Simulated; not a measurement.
# C (Fd-3m, 2 atoms in the cell): free strain along [-110] against strain, fitted and tested on a withheld row

System: C (Fd-3m, 2 atoms in the cell), 2 C in the cell. From the study “C (Fd-3m, 2 atoms in the cell) under uniaxial strain along [110]”.

Method: DFT LDA, scalar-relativistic, plane waves, PAW; PAW set soft_1. Settings shared by all rows: cutoff 420 eV. The PAW files were made for PBE; the program adapts parts of them to the functional of the run, but their partial waves stay those of PBE, an approximation that was not tested in this session. Only the zone centre was solved, so an instability at another wavevector cannot show here.

Stress is positive in compression; energies are extrapolated to zero smearing, and E0 is that at rest; the edges not held and the atoms are relaxed in each cell.

Results; the value marked ? is withheld:

```tsv
strain (%)	free strain along [-110] (%)
-4	?
-3	0.02697
-2	0.01953
-1	0.01023
0	0.00000
1	-0.01275
2	-0.02604
3	-0.04055
4	-0.05547
```

What free strain along [-110] should the row at strain = -4 % hold? Fit a suitable law to the other rows.

**Law.** A free edge answers a strain in proportion at first, so a cubic holds the ratio and its change. In symbols, y = c0 + c1 x + c2 x² + c3 x³, both in %, with free strain along [-110] in %.

**Fit.** Least squares on 8 rows gives c0 = -3.8348e-4, c1 = -0.0115743, c2 = -7.0939e-4 and c3 = 3.9040e-5.

```tsv
strain (%)	computed	fit	computed − fit
-3	0.02697	0.026901	0.000069
-2	0.01953	0.019615	-0.000085
-1	0.01023	0.010442	-0.000212
0	0.00000	-0.000383	0.000383
1	-0.01275	-0.012628	-0.000122
2	-0.02604	-0.026057	0.000017
3	-0.04055	-0.040437	-0.000113
4	-0.05547	-0.055532	0.000062
```

At zero strain the ratio is −c1 = 0.0116, the Poisson ratio for this pair of directions.

**Prediction.** At strain = -4 % the law predicts 0.032065 %. The computed value is 0.03286 %, 0.000795 above the prediction (2.5 % of it). The row lies beyond the fitted rows, so this is an extrapolation. The miss is 4.6 times the rms residual of the fit, 0.000172.

Measured cost of this study's runs, whether or not they are used above (LDA, C, 2 atoms, cutoff 420 eV), all on 4 threads of Intel Xeon at 2.50GHz (Skylake/Cascade Lake), shared host:

| run | k-mesh | runs | wall time |
| --- | --- | --- | --- |
| cell relaxation | 10×10×10 | 1 | 6.4 s |
| cell relaxation | 12×12×12 | 10 | 5.5 to 34 s each |
| DFPT phonons | 12×12×12 | 9 | 14 to 31 s each |

[Logs are printed without paths, hosts, clocks, repeated set-up lines and the standing remarks that a program may print on its own settings, such as how far it seeks lower states.]

[Hosts, paths, dates, database ids (printed as entryN), source tags and the programs' standing remarks are cut or masked in the printed files.]
